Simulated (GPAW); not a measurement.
Consider Ti on a S site (antisite) in TiS.

```xyz
16
Lattice="0.0000 0.0000 -6.4341 -3.2672 -5.6589 0.0000 -6.5343 0.0000 0.0000" Properties=species:S:1:pos:R:3 pbc="T T T"
Ti   -8.1212   -4.5876   -0.0985
Ti   -4.9076   -4.7060   -6.4273
Ti   -8.1189   -4.5880   -3.1236
Ti   -6.6287   -1.9771   -0.0974
Ti   -4.9111   -4.7062   -3.2272
Ti   -3.3678   -1.8304   -6.4174
Ti   -6.6282   -1.9768   -3.1238
Ti   -3.3674   -1.8299   -3.2375
Ti   -5.8368   -0.3941   -4.8265
S    -6.5501   -5.6039   -4.8291
S    -3.2866   -5.6419   -1.6121
S    -1.7044   -2.7919   -4.8276
S    -6.5242   -5.6169   -1.6080
S    -4.9663   -2.8368   -4.8277
S    -1.8062   -2.7301   -1.6107
S    -4.9395   -2.8520   -1.6102
```

Absorber: atom 1, with 2 S at 2.41 to 2.43 Å, 1 Ti at 2.45 Å and 3 S at 2.48 to 2.53 Å (distorted trigonal prismatic; 2.5 Å from the defect atom). Method: GPAW, LDA, excited-electron core hole (neutral cell), 16-atom cell with 6.4 Å between holes, 3×3×3 k points, dipole transitions, Gaussian full width 0.94 eV up to 4 eV, rising linearly to 3.5 eV at 25 eV.

Q: Predict the near-edge structure at the Ti K edge.

Main maxima up to 27 eV above the zero (height): 2.4 eV (0.47), 8.4 eV (1.61) and 19.8 eV (1.38). A K edge sees empty p states, which here mix into the lowest empty bands, so that weight starts at the zero. The total-energy difference is 4969.76 eV. One term is added: -22.68 eV, since the hole is spin-paired here and a spin-polarised one costs that much less in the free atom (computed apart). The photon energy is then 4947.08 eV. The tabulated edge of the element is 4966 eV. The functional leaves an error in such absolute values: in the free atom LDA prices this hole 13.2 eV below PBE (computed apart), and PBE is itself good to a few eV.

The Ti K spectrum (energy from the lowest empty level; intensity scaled to a mean of 1 over the first 20 eV):

```tsv
E (eV)	isotropic	ε ∥ x	ε ∥ y	ε ∥ z
-2.0	0.00	0.00	0.00	0.00
-1.4	0.00	0.00	0.00	0.00
-0.8	0.01	0.01	0.01	0.00
-0.2	0.07	0.09	0.08	0.05
0.4	0.20	0.24	0.23	0.13
1.0	0.29	0.30	0.33	0.23
1.6	0.38	0.35	0.45	0.35
2.2	0.46	0.41	0.50	0.47
2.8	0.45	0.38	0.48	0.50
3.4	0.40	0.37	0.40	0.43
4.0	0.37	0.42	0.31	0.38
4.6	0.41	0.53	0.38	0.34
5.2	0.63	0.80	0.61	0.47
5.8	0.88	1.05	0.91	0.69
6.4	1.12	1.27	1.09	0.98
7.0	1.41	1.58	1.30	1.35
7.6	1.55	1.60	1.46	1.59
8.2	1.61	1.55	1.58	1.70
8.8	1.60	1.48	1.64	1.67
9.4	1.54	1.36	1.60	1.65
10.0	1.49	1.31	1.50	1.65
10.6	1.45	1.31	1.40	1.64
11.2	1.40	1.30	1.35	1.57
11.8	1.32	1.28	1.32	1.37
12.4	1.16	1.20	1.21	1.08
13.0	0.99	1.06	1.03	0.88
13.6	0.89	0.96	0.88	0.82
14.2	0.83	0.90	0.80	0.78
14.8	0.80	0.88	0.80	0.73
15.4	0.86	0.95	0.89	0.75
16.0	0.99	1.08	1.04	0.86
16.6	1.12	1.21	1.17	0.99
17.2	1.20	1.30	1.24	1.07
17.8	1.24	1.34	1.27	1.12
18.4	1.29	1.38	1.32	1.16
19.0	1.34	1.43	1.36	1.23
19.6	1.37	1.45	1.36	1.31
20.2	1.37	1.42	1.31	1.38
20.8	1.33	1.33	1.21	1.43
21.4	1.27	1.23	1.11	1.46
22.0	1.22	1.14	1.05	1.46
22.6	1.18	1.07	1.04	1.44
23.2	1.16	1.02	1.06	1.40
23.8	1.15	0.99	1.09	1.35
24.4	1.14	0.98	1.12	1.30
25.0	1.13	0.99	1.15	1.25
25.6	1.13	1.01	1.18	1.20
26.2	1.14	1.05	1.21	1.15
26.8	1.14	1.08	1.23	1.11
27.4	1.14	1.12	1.23	1.08
```

The cell shows no gap over 0.35 eV; the host's own band filling, the defect's levels or the functional may be the cause. Quadrupole 1s→3d transitions, which feed the pre-edge, are not in the dipole spectrum. In so small a cell the defects form an ordered array, and no site is far from one. The holes are only 6.4 Å apart, so the shape is probably not converged with cell size; no larger cell was run here. The mesh is coarse (0.37 Å⁻¹ between points), so small maxima may be mesh ripples. Lifetime broadening is put in by hand, and intensities beyond about 20 eV depend on it and on the partial waves.

Wall times of the underlying runs (GPAW, LDA, Ti9S7, 16 atoms, cutoff 400 eV), all on 4 MPI ranks of Arm Neoverse V1, shared host:

| run | k-mesh | spectrum's k-mesh | empty bands | core hole | wall time |
| --- | --- | --- | --- | --- | --- |
| SCF | 3×4×4 | – | – | – | 2.4 min |
| core-level spectrum | 2×3×3 | 3×3×3 | 158 | XCH | 2.8 min |

[Banner, clock and machine lines of the logs are left out without a mark of their own.]

[Logs are printed without paths, hosts, clocks, repeated set-up lines and the standing remarks that a program may print on its own settings, such as how far it seeks lower states.]

[Hosts, paths, dates, database ids (printed as entryN), source tags and the programs' standing remarks are cut or masked in the printed files.]

[Lists of maxima count a maximum above −3 eV only where it reaches 4 % of the highest in the window and stands out from its surroundings by 2 % of it (1.5 % where it reaches 55 %); shoulders and weaker maxima are passed over, and of the rest the first, up to two pre-edge ones and the few strongest are named.]
